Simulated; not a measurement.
# NiTe2: parallel and opposed starts, part 2 of 2

A self-consistent run ends on one state, which hangs on the start. Several orders of NiTe2 are therefore started and their energies compared.

Plane-wave spin-polarised DFT; first run at PBEsol with U = 6 eV on Ni d; each input names its own settings.

So far. Step 2 (Order 1, typed as ferro +): The run ends ferromagnetic, with moments up to 0.212 μB. Step 3 (Start 2: antiferro q=(0,1/2,0) +−): The run ends non-magnetic by the rule used here (no moment over 0.15 μB; the largest is 0.000), 0.223 meV an atom above the first run in free energy.

The database entry behind the starting cell is an old determination (1938), so it need not match the best structure at ambient conditions.

## (4) Run 3 (antiferro q=(0,1/2,1/2) +−)

Level of this step: PBEsol with U = 6 eV on Ni d; plane-wave spin-polarised DFT, collinear, default PAW files, self-consistent single point.

The density is converged from the given moments; the state reached depends on that start.

The shells start from the occupation matrices of the lowest run so far, in the hope that the orders share one orbital state.

The cell is doubled to 6 atoms to hold this order.

This run holds the same structure in another cell (c 5.308 → 6.568 Å, α 90.0 → 53.9°, β 90.0 → 107.1°).

Contents of input.yaml:

```yaml
crystal:
  lattice:
    - [3.869, 0.0, 0.0]
    - [-3.869, 6.7013045744, 0.0]
    - [-1.9345, 3.3506522872, 5.308]
  atoms:
    - { symbol: Ni, position: [0.0, 0.0, 0.0], spin: 2.0 }
    - { symbol: Ni, position: [0.0, 0.5, 0.0], spin: -2.0 }
    - { symbol: Te, position: [0.3333333333, 0.2083333333, 0.25] }
    - { symbol: Te, position: [0.3333333333, 0.7083333333, 0.25] }
    - { symbol: Te, position: [0.6666666667, 0.7916666666, 0.75] }
    - { symbol: Te, position: [0.6666666667, 0.2916666666, 0.75] }
magnetization:
  spin_polarized: true
kpoints:
  mp_grid: { grid: [8, 4, 8] }
hamiltonian:
  xc: pbesol
  hubbard:
    occupation_matrices:
      a0_more:
        matrix:
          - [0.9723, 0.0, 0.0, 0.0, 0.0]
          - [0.0, 0.8992, 0.0, 0.0, -0.0575]
          - [0.0, 0.0, 0.8992, -0.0575, 0.0]
          - [0.0, 0.0, -0.0575, 0.9299, 0.0]
          - [0.0, -0.0575, 0.0, 0.0, 0.9299]
      a0_less:
        matrix:
          - [0.9696, 0.0, 0.0, 0.0, 0.0]
          - [0.0, 0.8331, 0.0, 0.0, -0.1026]
          - [0.0, 0.0, 0.8331, -0.1026, 0.0]
          - [0.0, 0.0, -0.1026, 0.8967, 0.0]
          - [0.0, -0.1026, 0.0, 0.0, 0.8967]
    sites:
      - { site: 0, l: d, u_eff: 6.0, starting_ns: [{ spin: up, occupation_matrix: a0_more }, { spin: down, occupation_matrix: a0_less }] }
      - { site: 1, l: d, u_eff: 6.0, starting_ns: [{ spin: up, occupation_matrix: a0_less }, { spin: down, occupation_matrix: a0_more }] }
    projectors: ortho-atomic
scf:
  occupations: { method: fermi_dirac, width: 0.1 }
  lower_state_search: "off"
checkpoint:
  write: ground.run
  compress: false
  write_wavefunctions: false
  write_every: 100000
```

The run is started by

```console
> dft run input.yaml --threads 4 --pin off --max-ram 8192MiB --backend cpu --events-out ev --progress --plain --runs-dir out
```

Numbers of over 12 decimals in the logs are rounded to 6 here.

The log of the run:

```text
[...]
Crystal: 6 atoms, lattice volume = 137.622 Å³
Basis set: ecut = 420 eV, 2665 PW (Γ)
Bands: 63, of which v1, the nominal top of the filled ones, is band 50 counted from 1 (49 counted from 0)
Symmetry: 4 space group operations
[...]
k-points: 78 of 256
[...]
Starting moments: Σ|m| = 4 μB on 2 of 6 sites
[...]
Free energy (F): -39212.516621 eV
[...]
Internal energy: -39212.403493 eV  (E = F + TS)
E sigma→0 (E₀):  -39212.460057 eV
Entropy (-TS):   -0.113128 eV (-18.855 meV/atom)
Fermi energy:    11.832305 eV
[...]
--- Specified on-site occupations, and those of the state reported ---
  electrons in the specified blocks: 18.1194 specified, 18.1469 found
[...]
Occupation matrices written to <dir>
[key lines of the parts left out:]
SCF converged after 26 iterations
Magnetization: 0.0000 μB (50.0000 up, 50.0000 down)
```

Run time: 27 s. Hardware: 4 threads of Arm Neoverse V1, shared host; peak memory 1.2 GiB.

The site moment vanishes on all atoms.

The run ends non-magnetic by the rule used here (no moment over 0.15 μB; the largest is 0.000), 1.80 meV an atom above the first run in free energy.

## (5) Order 4, typed as antiferro q=(0,0,1/2) +−

A self-consistent run from these starting moments shows which magnetic state they lead to.

To compare like with like, the orbital state of the lowest run so far is carried over.

This order needs a doubled cell of 6 atoms.

This run holds the same structure in another cell (b 7.738 → 3.869 Å, c 6.568 → 10.616 Å, α 53.9 → 90.0°, β 107.1 → 90.0°).

input.yaml, the sections that differ from step 4:

```yaml
crystal:
  lattice:
    - [3.869, 0.0, 0.0]
    - [-1.9345, 3.3506522872, 0.0]
    - [0.0, 0.0, 10.616]
  atoms:
    - { symbol: Ni, position: [0.0, 0.0, 0.0], spin: 2.0 }
    - { symbol: Ni, position: [0.0, 0.0, 0.5], spin: -2.0 }
    - { symbol: Te, position: [0.3333333333, 0.6666666667, 0.125] }
    - { symbol: Te, position: [0.3333333333, 0.6666666667, 0.625] }
    - { symbol: Te, position: [0.6666666667, 0.3333333333, 0.375] }
    - { symbol: Te, position: [0.6666666667, 0.3333333333, 0.875] }
kpoints:
  mp_grid: { grid: [8, 8, 2] }
# magnetization, hamiltonian, scf, checkpoint: as in step 4
```

The log of the run:

```text
[...]
Crystal: 6 atoms, lattice volume = 137.622 Å³
Basis set: ecut = 420 eV, 2687 PW (Γ)
Bands: 63, of which v1, the nominal top of the filled ones, is band 50 counted from 1 (49 counted from 0)
Symmetry: 12 space group operations
[...]
k-points: 20 of 128
[...]
Starting moments: Σ|m| = 4 μB on 2 of 6 sites
[...]
Free energy (F): -39212.526064 eV
[...]
Internal energy: -39212.413425 eV  (E = F + TS)
E sigma→0 (E₀):  -39212.469744 eV
Entropy (-TS):   -0.112639 eV (-18.773 meV/atom)
Fermi energy:    11.796775 eV
[...]
--- Specified on-site occupations, and those of the state reported ---
  electrons in the specified blocks: 18.1194 specified, 18.1425 found
[...]
Occupation matrices written to <dir>
[key lines of the parts left out:]
SCF converged after 20 iterations
Magnetization: 0.0000 μB (50.0000 up, 50.0000 down)
```

The job ended after 5.3 s (4 threads; peak memory 0.68 GiB; 20 s of CPU time).

The run ends non-magnetic by the rule used here (no moment over 0.15 μB; the largest is 0.000), 0.223 meV an atom above the first run in free energy.

## (6) Energies of the orders

Lowest of the starts tried; no proof of the ground state; «order kept» is no where a typed moment turned over or fell under 0.15 μB. Ranking, by row:

```
               typed order    final state  order kept  energy over the lowest (meV an atom)  energy (meV a magnetic atom)  largest moment (μB)  net moment (μB a cell)  atoms
                   ferro +  ferromagnetic         yes                                     0                             0                0.212                   0.187      3
  antiferro q=(0,1/2,0) +-   non-magnetic          no                                 0.223                         0.669                    0                       0      6
  antiferro q=(0,0,1/2) +-   non-magnetic          no                                 0.223                         0.669                    0                       0      6
antiferro q=(0,1/2,1/2) +-   non-magnetic          no                                 1.797                         5.391                    0                       0      6
```

## (7) Summary of results

| Quantity | Value |
| --- | --- |
| lowest state found | ferromagnetic (typed ferro +) |
| largest site moment in that state | 0.212 μB |
| net moment a cell in that state | 0.19 μB |
| next state | non-magnetic, 0.669 meV a magnetic atom higher |

**Reading.** Of the runs that finished, the ferromagnetic state from the start «ferro +» lies lowest, with moments up to 0.212 μB, 0.67 meV a magnetic atom below the next, a non-magnetic state. That difference is the free energy gained by forming the moments at this smearing; at zero width it is larger. 3 of 4 starts lost or turned typed moments, so their energies belong to the state reached, not the one typed. These are free energies at a smearing of 0.1 eV.

Caveats: The k meshes of the cells are not all equivalent, which blurs small differences. Only free energies at a smearing of 0.1 eV are compared; with states at the Fermi level the differences shift at zero width. Only the starts of this study were tried, which is no proof of the ground state: further patterns and wavevectors are not in the ranking. The cell is a database entry; whether it is the phase that this substance takes at low temperature was not checked, so the results belong to this structure alone. This state has no gap, for one spin at least. Whether the real crystal is a metal was not checked: correlation or a distortion that this level or cell lacks can open a gap in such compounds, and a U can create order in a metal.

[Logs and program files are shortened in this print: banners, set-up blocks, solver, clock and traceback lines can be left out without a mark of their own.]

[Logs are printed without paths, hosts, clocks, repeated set-up lines and the standing remarks that a program may print on its own settings, such as how far it seeks lower states.]

[Hosts, paths, dates, database ids (printed as entryN), source tags and the programs' standing remarks are cut or masked in the printed files.]

[Where a cell is said to come from a database of computed structures, the database is the Materials Project.]
